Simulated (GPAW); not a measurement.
An input for GPAW 26.7.0 (CsBr (Pm-3m)):

```python
import json
import numpy as np
from gpaw.mpi import world
from gpaw import GPAW

calc = GPAW('gs.gpw').fixed_density(kpts={'size': (6, 6, 6), 'gamma': True},
    nbands=101,
    convergence={'bands': 87},
    txt='nscf.txt')
calc.write('full.gpw', mode='all')
res = {}
kpts = calc.get_ibz_k_points()
res['kpts'] = kpts
res['eigenvalues'] = [calc.get_eigenvalues(kpt=k) for k in range(len(kpts))]
res['n_electrons'] = calc.get_number_of_electrons()

if world.rank == 0:
    with open('result.json', 'w') as f:
        json.dump(res, f, default=lambda x: x.tolist())
```

The database entry behind the starting cell differs from later determinations by our own check (0.1 to 0.3 % short, probably kX units), so it need not match the best structure at ambient conditions.

```sh
mpirun -n 4 gpaw python run.py
```

The stored states that it reads are on a 6×6×6 mesh. It takes space group Pm-3m (No. 221, cubic). Conventional cell: a = 4.286 Å, b = 4.286 Å, c = 4.286 Å, α = 90.00°, β = 90.00°, γ = 90.00°. Cs has 8 Br at 3.71 Å nearest. Nearest to Br lie 8 Cs at 3.71 Å. Farther neighbours and most contacts between anions are not listed.

**Question.** How long will it take on 4 MPI ranks of Arm Neoverse N1, shared host, and how much memory?

It took 37 s; on shared hardware allow 18 s to 74 s. Peak host memory was 0.71 GiB.

[Paths, hosts, dates, memory and timing lines, banners, echoed tables and standing remarks are left out of the program output.]

[Logs are printed without paths, hosts, clocks, repeated set-up lines and the standing remarks that a program may print on its own settings, such as how far it seeks lower states.]

[Runs of the session that timed out or met a known fault of the program may be left out.]

[Hosts, paths, dates, database ids (printed as entryN), source tags and the programs' standing remarks are cut or masked in the printed files.]
